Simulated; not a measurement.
## Meshes and cutoff for the phonons of RbCl (Pm-3m)

Wanted: convergence of the phonons of RbCl (Pm-3m) against cost.

Calculated with an electronic-structure code; DFT LDA, scalar-relativistic, plane waves, PAW; PAW set soft_1.

## Step 1: Starting point

It takes space group Pm-3m (No. 221, cubic). Conventional cell: a = 3.785 Å, b = 3.785 Å, c = 3.785 Å, α = 90.00°, β = 90.00°, γ = 90.00°. Rb has 8 Cl at 3.28 Å nearest. Nearest to Cl lie 8 Rb at 3.28 Å. Farther neighbours and most contacts between anions are not listed.

## Step 2: Relaxing to small forces for the phonons

Phonons need a cell at rest on their own settings, so the relaxation is repeated with tight tolerances on forces and stress on the k mesh and occupations of the first response run.

input.yaml

```yaml
crystal:
  lattice:
    - [3.7848793224, 0.0, 0.0]
    - [0.0, 3.7848793224, 0.0]
    - [0.0, 0.0, 3.7848793224]
  atoms:
    - { symbol: Rb, position: [0.0, 0.0, 0.0] }
    - { symbol: Cl, position: [0.5, 0.5, 0.5] }
kpoints:
  mp_grid: { grid: [8, 8, 8] }
hamiltonian:
  xc: lda
  pseudopotentials: { kind: paw, paw: { folder: soft_1 }, xc_functional: pbe }
scf:
  occupations: { method: fixed }
output:
  forces: true
  stress: true
  eigenvalues: true
relax:
  adjacent_minimum: "off"
  f_tol: 0.001
  max_steps: 60
  cell: { stress_tol: 0.01 }
```

Started as:

```console
$ dft run input.yaml --threads 4 --pin off --max-ram 10240MiB --backend cpu --events-out ev --progress --plain --runs-dir out
```

Numbers of over 12 decimals in the logs are rounded to 6 here.

The program printed:

```text
Engine: dft, aarch64-unknown-linux-gnu
Pseudopotentials: kind: paw
Pseudopotential: Rb, paw, valence charge 9, recommended cutoff 420 eV (normal), soft_1/Rb.paw
Pseudopotential: Cl, paw, valence charge 7, recommended cutoff 420 eV (normal), soft_1/Cl.paw
Functional definition: SPW92
  exchange = slater_x
  correlation = pw_c
Crystal: 2 atoms, lattice volume = 54.220 Å³
[...]
--- Relaxed structure (1 steps of the walk, 1 accepted, 1 SCFs on fresh bases) ---
  F+E_penalty+E_count = -4218.76600070 eV   max|allowed force component| = 1.381e-30 eV/Å   (the final SCF, on the basis selected at the relaxed cell)
  cell:  # Å, volume = 54.2196 Å³
    - [3.7848793224, 0.0, 0.0]
    - [0.0, 3.7848793224, 0.0]
    - [0.0, 0.0, 3.7848793224]
  atoms:
    - { symbol: Rb, position: [0.0, 0.0, 0.0] }
    - { symbol: Cl, position: [0.5, 0.5, 0.5] }
[key lines of the parts left out:]
SCF converged after 6 iterations
Free energy (F): -4218.766001 eV
Fermi energy:    3.391518 eV
P = ⅓ Tr σ = 0.0057 GPa (0.057 kbar)
```

It took 1.2 s on 4 threads of Arm Neoverse V1, shared host; peak memory 0.43 GiB.

Little changed from the start: no atom moved by 0.005 Å and no cell edge by 0.1 %.

This step gave:

```
pressure           : 0.005657 GPa
gap on the k-mesh  : 5.104 eV
volume per atom    : 27.11 Å³
direct gap on mesh : 5.176 eV
```

The forces vanish by symmetry and the pressure is 0.006 GPa, within the tolerances set. The cell now holds 27.11 Å³/atom.

## Step 3: Phonons on a q mesh

Stability and thermal properties need the whole zone. Linear response on a 4×4×4 q mesh gives force constants as far as a supercell of that size would, and the tensors from the zone-centre run are typed in so that the long-range dipole term is interpolated apart.

input.yaml, the sections that differ from step 2:

```yaml
output:
  eigenvalues: true
phonons:
  method: dfpt
  qmesh: [4, 4, 4]
  temperatures: { t_max: 1000, t_step: 50 }
  qpath:
    path:
      - [[0.0, 0.0, 0.0], [0.0, 0.5, 0.0], [0.5, 0.5, 0.0], [0.0, 0.0, 0.0], [0.5, 0.5, 0.5], [0.0, 0.5, 0.0]]
      - [[0.5, 0.5, 0.5], [0.5, 0.5, 0.0]]
    npoints: 10
  non_analytic_term:
    high_frequency_dielectric_tensor: [[2.9028, 0.0, 0.0], [0.0, 2.9028, 0.0], [0.0, 0.0, 2.9028]]
    born_effective_charges:
      - { species: Rb, tensor: [[1.2341, 0.0, 0.0], [0.0, 1.2341, 0.0], [0.0, 0.0, 1.2341]] }
      - { species: Cl, tensor: [[-1.2341, 0.0, 0.0], [0.0, -1.2341, 0.0], [0.0, 0.0, -1.2341]] }
    source: "zone-centre run at this cell"
# crystal, kpoints, hamiltonian, scf: as in step 2
# relax: removed
```

The program printed:

```text
[...]
Crystal: 2 atoms, lattice volume = 54.220 Å³
Basis set: ecut = 420 eV, 1045 PW (Γ), exchange–correlation on 54×54×54 points (8 copies of the dense FFT grid, shifted against one another)
Bands: 12, of which v1, the nominal top of the filled ones, is band 8 counted from 1 (7 counted from 0)
Symmetry: 48 space group operations
k-points: 35 of 512
[...]
SCF iter   1: F=—  HF=-4219.545201 eV  |F-HF|=—  |Δ(HF+E_count)|=         —  Δρ=4.54e-2  dr2=2.03e0  ethr=3.10e-3  ⟨swp⟩=6.2  Hψ=2452  notcnv=0  defer=53
[...]
SCF iter   9: F=-4218.766001 eV  HF=-4218.766001 eV  |F-HF|=2.73e-12  |Δ(HF+E_count)|=  1.00e-11  Δρ=1.83e-8  dr2=2.02e-13  ethr=1.00e-12  ⟨swp⟩=5.9  Hψ=1776  notcnv=0
SCF 1 converged in 9 iterations: F = -4218.766001 eV  dr2 = 2.02e-13
[...]
NSCF: frozen V_eff on 35 k-points
[...]
DFPT response loops at q = (0, 0, 0) (fractional): preconditioner auto → none (the input reference at scf.mixing.eps_inf says where Resta's filter doesn't serve); β = 0.50; Broyden in place of MSR1
[...]
SCF converged after 9 iterations
Free energy (F): -4218.766001 eV
[...]
Internal energy: -4218.766001 eV  (E = F + TS)
E sigma→0 (E₀):  -4218.766001 eV
Fermi energy:    3.391519 eV
[...]
--- Band table (eV; the first three rows and the last of 35) ---
  k-point 0: bands = [... 4 lower, -4.7794, 3.3195, 3.3195, 3.3195, 8.4955, 9.1965, 9.1965, 14.5980]
  k-point 1: bands = [... 4 lower, -4.7630, 2.9746, 3.2918, 3.2918, 8.9415, 9.3364, 9.6295, 14.4826]
  k-point 2: bands = [... 4 lower, -4.7230, 2.2870, 3.2228, 3.2228, 9.7428, 9.9843, 10.7033, 14.3191]
  k-point 34: bands = [... 4 lower, -5.2379, 1.8242, 1.8242, 1.8242, 13.2705, 13.2705, 13.2705, 13.5526]
--- Phonons (Γ-DFPT): 2 representative perturbations + reference (Σ response iterations 6) ---
  ASR residual: 3.754e-5 → 0.000e0 eV/Å²; symmetrization residual: 3.085e-6 eV/Å²
  ASR residual per site (eV/Å²): 3.75e-5 1.85e-5
  Γ frequencies (cm⁻¹): 0.00 0.00 0.00 120.04 120.04 120.04
--- Phonons (arbitrary-q DFPT): 10 irreducible q on the 4×4×4 mesh ---
  q = [0.0000, 0.0000, 0.0000] (star 1, of the zone-centre solve; hermiticity 4.65e-6, symmetrization 7.03e-13): -0.00 0.00 0.00 120.04 120.04 120.04
  q = [0.0000, 0.0000, 0.2500] (star 6, 4 solved perturbations in 640 linear systems a pass and spin channel, the states on 200 of 512 k-point pairs; hermiticity 1.03e-6, symmetrization 7.37e-14): 39.47 39.47 76.25 113.76 113.76 177.38
[...]
q = [0.0000, 0.2500, -0.5000] (star 12, 6 solved perturbations on 200 of 512 k-point pairs; hermiticity 1.43e-6, symmetrization 6.43e-14): 57.86 74.31 95.18 100.23 131.55 157.05
[...]
sum rule: each row above includes the acoustic sum rule's correction from the zone centre's row sums; it moved no ω² by more than (0.38 cm⁻¹)²
  mesh force constants: q→R imaginary residual 1.81e-18; ASR residual 3.754e-5 → 0.000e0 eV/Å²; symmetrization residual 1.332e-15 eV/Å²
  interpolated dispersion: 63 rows × 6 modes
  density of states and harmonic sums: on the 16×16×16 q-mesh, interpolated from the force constants of a 4×4×4 supercell (with the dipole–dipole term of supplied tensors)
  largest difference from the sums on the solved wave vectors: F 1.31e-2 eV, S 1.71e-5 and C_V 3.97e-6 eV/K
  zero-point energy: 0.038197 eV/cell   skipped modes (ω ≤ 0): 3   left out of the sums: 1.22e-4 of the cell's modes: C_V's classical limit lies that fraction below 3 k_B per atom; for a crystal, a wire or a layer, F and S can be off by more, and a phonons.interpolated_qmesh denser along its periods is the remedy for the sampling
```

Wall time 79 s (4 threads); peak memory 0.85 GiB; 5.1 min of CPU time.

Numbers from this step:

```yaml
sum_rule_residual_before_enforcement: 3.75e-5 eV/Å²
lowest_frequency_on_the_path: 0 cm⁻¹
point_group: m-3m
highest_frequency_on_the_path_or_at_a_solved_wavevector: 182.8 cm⁻¹
mean_frequency: 102.7 cm⁻¹
debye_temperature_second_moment: 202 K
logarithmic_mean_frequency: 95.6 cm⁻¹
highest_optical_mode_at_the_zone_centre_no_lo_to_term: 120.0 cm⁻¹
lowest_optical_zone_centre_mode: 120.0 cm⁻¹
lowest_mode_on_the_q_mesh_acoustic_modes_at_gamma_apart: 39.47 cm⁻¹
zero_point_energy_per_atom: 19.1 meV
heat_capacity_at_300_k: 24.38 J/(mol atoms K)
vibrational_entropy_at_300_k: 44.66 J/(mol atoms K)
```

Frequencies (cm⁻¹) solved at each irreducible wavevector; negative means imaginary. Frequencies by wavevector, by row:

```csv
q in reciprocal lattice units,star,mode 1,mode 2,mode 3,mode 4,mode 5,mode 6
0 0 0,1,0,0,0,120,120,120
0 0 0.25,6,39.5,39.5,76.2,113.8,113.8,177.4
0 0 -0.5,3,60.3,60.3,104.6,104.6,113.1,167.6
0 0.25 0.25,12,48,59.3,89.3,107.9,135.5,156.6
0 0.25 -0.5,12,57.9,74.3,95.2,100.2,131.6,157.1
0 -0.5 -0.5,3,55.3,79,79,95.5,148.7,148.7
0.25 0.25 0.25,8,66.8,66.8,88.2,131.6,131.6,143.8
0.25 0.25 -0.5,12,72.7,74.5,88.8,127.1,129.2,151.1
0.25 -0.5 -0.5,6,73.2,82.6,82.6,125.4,146.5,146.5
-0.5 -0.5 -0.5,1,86.2,86.2,86.2,144.3,144.3,144.3
```

Interpolated from a 4×4×4 q mesh, with the LO-TO term (at Γ the limit along the path; where Γ stands inside the path, tables give the limit on arrival). Phonon branches along the path, in cm⁻¹:

```csv
point,branch 1,branch 2,branch 3,branch 4,branch 5,branch 6
Γ,0,0,0,120,120,183
halfway,40,40,76,114,114,177
X,60,60,105,105,113,168
halfway,58,74,95,100,132,157
M,55,79,79,96,149,149
halfway,48,59,89,108,136,157
Γ,0,0,0,120,120,183
halfway,67,67,88,132,132,144
R,86,86,86,144,144,144
halfway,73,74,89,127,129,151
X,60,60,105,105,113,168
jump to R,86,86,86,144,144,144
halfway,73,83,83,125,146,146
M,55,79,79,96,149,149
```

The phonon branches as a text plot (rows in cm⁻¹):

```
    179 |****                   ****
    171 |    ****              *    *                    *
    164 |        ***          *      **                **
    156 |           *        *                       **
    149 |            ********          *         ****      ******
    141 |           **    ***           ***********       **
    133 |                    **         ***        *        *
    126 |          *           **   ****            **       *
    118 |***      *            *****                 ***
    110 |   ******           **                        ***    *
    103 |      *****      ***                          ***     *
     95 |     *     *********                        **         *
     88 |    *      **   *   *          ***  ********     ***
     80 |   *       *****     *        *   **    ***       ******
     72 |          *     **          **  **        ***       *
     65 |        **        **  *        *             ***     *
     57 |      ************  *         *                 *     **
     50 |  * **            ****     *
     42 |   *                 ***    **
     34 | *                    *    *
     27 |  *                    *  *
     19 |**                      * *
     11 |*                       *
      4 |                         *
         Γ      X      M          Γ            R        X|R     M
```

Symmetry leaves 10 wavevectors to solve. The lowest mode among them, the acoustic zeros apart, lies at q = (0, 0, 0.25) and is real, 39.5 cm⁻¹.

## Step 4: Another q mesh, q mesh 2×2×2

The q mesh is changed to 2×2×2, to see how far the force constants must reach.

Edit input.yaml of step 3 so:

```diff
@@ -19,3 +19,3 @@
   method: dfpt
-  qmesh: [4, 4, 4]
+  qmesh: [2, 2, 2]
   temperatures: { t_max: 1000, t_step: 50 }
```

The program printed:

```text
[...]
Crystal: 2 atoms, lattice volume = 54.220 Å³
Basis set: ecut = 420 eV, 1045 PW (Γ), exchange–correlation on 54×54×54 points (8 copies of the dense FFT grid, shifted against one another)
Bands: 12, of which v1, the nominal top of the filled ones, is band 8 counted from 1 (7 counted from 0)
Symmetry: 48 space group operations
k-points: 35 of 512
[...]
SCF iter   1: F=—  HF=-4219.545201 eV  |F-HF|=—  |Δ(HF+E_count)|=         —  Δρ=4.54e-2  dr2=2.03e0  ethr=3.10e-3  ⟨swp⟩=6.2  Hψ=2452  notcnv=0  defer=53
[...]
SCF iter   9: F=-4218.766001 eV  HF=-4218.766001 eV  |F-HF|=2.73e-12  |Δ(HF+E_count)|=  1.00e-11  Δρ=1.83e-8  dr2=2.02e-13  ethr=1.00e-12  ⟨swp⟩=5.9  Hψ=1776  notcnv=0
SCF 1 converged in 9 iterations: F = -4218.766001 eV  dr2 = 2.02e-13
[...]
SCF converged after 9 iterations
Free energy (F): -4218.766001 eV
[...]
Internal energy: -4218.766001 eV  (E = F + TS)
E sigma→0 (E₀):  -4218.766001 eV
Fermi energy:    3.391519 eV
[...]
--- Band table (eV; the first three rows and the last of 35) ---
  k-point 0: bands = [... 4 lower, -4.7794, 3.3195, 3.3195, 3.3195, 8.4955, 9.1965, 9.1965, 14.5980]
  k-point 1: bands = [... 4 lower, -4.7630, 2.9746, 3.2918, 3.2918, 8.9415, 9.3364, 9.6295, 14.4826]
  k-point 2: bands = [... 4 lower, -4.7230, 2.2870, 3.2228, 3.2228, 9.7428, 9.9843, 10.7033, 14.3191]
  k-point 34: bands = [... 4 lower, -5.2379, 1.8242, 1.8242, 1.8242, 13.2705, 13.2705, 13.2705, 13.5526]
[...]
ASR residual: 3.754e-5 → 0.000e0 eV/Å²; symmetrization residual: 3.085e-6 eV/Å²
  ASR residual per site (eV/Å²): 3.75e-5 1.85e-5
  Γ frequencies (cm⁻¹): 0.00 0.00 0.00 120.04 120.04 120.04
--- Phonons (arbitrary-q DFPT): 4 irreducible q on the 2×2×2 mesh ---
[...]
interpolated dispersion: 63 rows × 6 modes
[...]
```

It took 16 s on 4 threads; peak memory 0.63 GiB; 62 s of CPU time.

This step gave:

```
mean frequency                                        : 102.1 cm⁻¹
Debye temperature (second moment)                     : 201 K
logarithmic mean frequency                            : 94.9 cm⁻¹
lowest mode on the q mesh (acoustic modes at Γ apart) : 55.3 cm⁻¹
zero-point energy per atom                            : 18.98 meV
heat capacity at 300 K                                : 24.39 J/(mol atoms K)
vibrational entropy at 300 K                          : 44.85 J/(mol atoms K)
```

Frequencies (cm⁻¹) solved at each irreducible wavevector; negative means imaginary. Frequencies by wavevector, by row:

```csv
q in reciprocal lattice units,star,mode 1,mode 2,mode 3,mode 4,mode 5,mode 6
0 0 0,1,0,0,0,120,120,120
0 0 -0.5,3,60.3,60.3,104.6,104.6,113.1,167.6
0 -0.5 -0.5,3,55.3,79,79,95.5,148.7,148.7
-0.5 -0.5 -0.5,1,86.2,86.2,86.2,144.3,144.3,144.3
```

Interpolated from a 2×2×2 q mesh, rough between the solved points, with the LO-TO term (at Γ the limit along the path; where Γ stands inside the path, tables give the limit on arrival). Phonon branches along the path, in cm⁻¹:

```csv
point,branch 1,branch 2,branch 3,branch 4,branch 5,branch 6
Γ,0,0,0,120,120,183
halfway,39,39,75,114,114,178
X,60,60,105,105,113,168
halfway,58,74,95,100,131,156
M,55,79,79,96,149,149
halfway,48,57,89,108,136,156
Γ,0,0,0,120,120,183
halfway,64,64,90,129,129,144
R,86,86,86,144,144,144
halfway,73,73,88,121,132,150
X,60,60,105,105,113,168
jump to R,86,86,86,144,144,144
halfway,73,82,82,123,147,147
M,55,79,79,96,149,149
```

The phonon branches as a text plot (rows in cm⁻¹):

```
    179 |*****                  ****
    171 |     ***              *    *                    *
    164 |        **           *      **                **
    156 |          **        *                       **
    149 |            ********          *         ****      ******
    141 |            *    ***           ***********       *
    133 |           *        **          ***      ***      **
    126 |          *           **   *****          * *       *
    118 |***      *            *****                ****
    110 |   ******           **                       ****    *
    103 |      *****      ***                          ***     *
     95 |     *     *********                        **         *
     88 |    *      **   *   *         ****  ********     **
     80 |           *****     *            **    ***       ******
     72 |   *      *     **          **  **        ***       *
     65 |        **        **  *        *             ***     *
     57 |      ************  *         *                **     **
     50 |  * **            ****     *
     42 |   *                 * *    **
     34 | *                    *
     27 |  *                    *  **
     19 |**                     ** *
     11 |*                       *
      4 |                         *
         Γ      X      M          Γ            R        X|R     M
```

The mean frequency is 102.1 cm⁻¹, -0.6 cm⁻¹ against the base run.

The highest branch reaches 183 cm⁻¹ on this path, at Γ. No branch goes imaginary on this path.

## Step 5: Another q mesh, k-mesh 9×9×9, q mesh 3×3×3

The q mesh is changed to 3×3×3, to see how far the force constants must reach; the k mesh is 9×9×9, against 8×8×8 in the base run, so that the q mesh divides it.

Edit input.yaml of step 4 so:

```diff
@@ -9,3 +9,3 @@
 kpoints:
-  mp_grid: { grid: [8, 8, 8] }
+  mp_grid: { grid: [9, 9, 9] }
 hamiltonian:
@@ -19,3 +19,3 @@
   method: dfpt
-  qmesh: [2, 2, 2]
+  qmesh: [3, 3, 3]
   temperatures: { t_max: 1000, t_step: 50 }
```

The program printed:

```text
[...]
Crystal: 2 atoms, lattice volume = 54.220 Å³
Basis set: ecut = 420 eV, 1045 PW (Γ), exchange–correlation on 54×54×54 points (8 copies of the dense FFT grid, shifted against one another)
Bands: 12, of which v1, the nominal top of the filled ones, is band 8 counted from 1 (7 counted from 0)
Symmetry: 48 space group operations
k-points: 35 of 729
[...]
k-point 34: bands = [... 4 lower, -5.2284, 1.8755, 1.8755, 1.9441, 12.5849, 13.0056, 13.0056, 13.6899]
[...]
ASR residual: 2.922e-5 → 0.000e0 eV/Å²; symmetrization residual: 4.615e-7 eV/Å²
  ASR residual per site (eV/Å²): 2.92e-5 1.47e-5
  Γ frequencies (cm⁻¹): 0.00 0.00 0.00 120.04 120.04 120.04
--- Phonons (arbitrary-q DFPT): 4 irreducible q on the 3×3×3 mesh ---
[...]
interpolated dispersion: 63 rows × 6 modes
[...]
[key lines of the parts left out:]
SCF converged after 9 iterations
Free energy (F): -4218.766002 eV
Fermi energy:    3.374460 eV
```

Wall time 38 s (4 threads); peak memory 0.91 GiB.

The mean frequency is 102.6 cm⁻¹, -0.1 cm⁻¹ against the base run, whose k mesh differs too.

## Step 6: Another q mesh, k-mesh 12×12×12, q mesh 6×6×6

The q mesh is changed to 6×6×6, to see how far the force constants must reach; the k mesh is 12×12×12, against 8×8×8 in the base run, so that the q mesh divides it.

Edit input.yaml of step 5 so:

```diff
@@ -9,3 +9,3 @@
 kpoints:
-  mp_grid: { grid: [9, 9, 9] }
+  mp_grid: { grid: [12, 12, 12] }
 hamiltonian:
@@ -19,3 +19,3 @@
   method: dfpt
-  qmesh: [3, 3, 3]
+  qmesh: [6, 6, 6]
   temperatures: { t_max: 1000, t_step: 50 }
```

The program printed:

```text
[...]
Crystal: 2 atoms, lattice volume = 54.220 Å³
Basis set: ecut = 420 eV, 1045 PW (Γ), exchange–correlation on 54×54×54 points (8 copies of the dense FFT grid, shifted against one another)
Bands: 12, of which v1, the nominal top of the filled ones, is band 8 counted from 1 (7 counted from 0)
Symmetry: 48 space group operations
k-points: 84 of 1728
[...]
k-point 83: bands = [... 4 lower, -5.2379, 1.8242, 1.8242, 1.8242, 13.2705, 13.2705, 13.2705, 13.5526]
[...]
ASR residual: 2.852e-5 → 0.000e0 eV/Å²; symmetrization residual: 3.717e-6 eV/Å²
  ASR residual per site (eV/Å²): 2.85e-5 1.17e-5
  Γ frequencies (cm⁻¹): 0.00 0.00 0.00 120.04 120.04 120.04
--- Phonons (arbitrary-q DFPT): 20 irreducible q on the 6×6×6 mesh ---
[...]
interpolated dispersion: 63 rows × 6 modes
[...]
[key lines of the parts left out:]
SCF converged after 9 iterations
Free energy (F): -4218.766002 eV
Fermi energy:    3.391515 eV
```

The job ended after 11 min (4 threads; peak memory 2.4 GiB).

Frequencies (cm⁻¹) solved at each irreducible wavevector; negative means imaginary. Frequencies by wavevector, by row:

```csv
q in reciprocal lattice units,star,mode 1,mode 2,mode 3,mode 4,mode 5,mode 6
0 0 0,1,0,0,0,120,120,120
0 0 0.1667,6,27.2,27.2,53.3,117.1,117.1,180.4
0 0 0.3333,6,50,50,95.1,109.8,109.8,173.4
0 0 -0.5,3,60.3,60.3,104.6,104.6,113.1,167.6
0 0.1667 0.1667,12,35.9,43.4,67.6,114.2,128,169.3
0 0.1667 0.3333,24,51.2,59.5,94.8,107.2,124.3,163.4
0 0.1667 -0.5,12,59.1,68.5,102.5,102.6,120.9,162.2
0 0.3333 0.3333,12,54.4,70.3,94.2,101.3,142.3,148.6
0 0.3333 -0.5,12,56.6,77.9,87.3,97.9,140.7,152.4
0 -0.5 -0.5,3,55.3,79,79,95.5,148.7,148.7
0.1667 0.1667 0.1667,8,49.7,49.7,74.7,125.7,125.7,159.8
0.1667 0.1667 0.3333,24,61,61.6,93.1,120.2,123.8,156.1
0.1667 0.1667 -0.5,12,67.3,67.8,96.8,116.7,119.8,157.9
0.1667 0.3333 0.3333,24,64.7,72.9,90.7,116.8,140.9,145.4
0.1667 0.3333 -0.5,24,65.8,78.4,86.4,114.2,139.4,150.4
0.1667 -0.5 -0.5,6,65.1,80.8,80.8,112.5,147.6,147.6
0.3333 0.3333 0.3333,8,78,78,84.4,137.9,137.9,140.5
0.3333 0.3333 -0.5,12,78.3,80.6,85.1,136.2,137.5,146.9
0.3333 -0.5 -0.5,6,80.2,84.4,84.4,135.7,145.4,145.4
-0.5 -0.5 -0.5,1,86.2,86.2,86.2,144.3,144.3,144.3
```

The mean frequency is 102.7 cm⁻¹, +0.0 cm⁻¹ against the base run, whose k mesh differs too.

[end of part 1 of 3]

[Logs are printed without paths, hosts, clocks, repeated set-up lines and the standing remarks that a program may print on its own settings, such as how far it seeks lower states.]

[Hosts, paths, dates, database ids (printed as entryN), source tags and the programs' standing remarks are cut or masked in the printed files.]
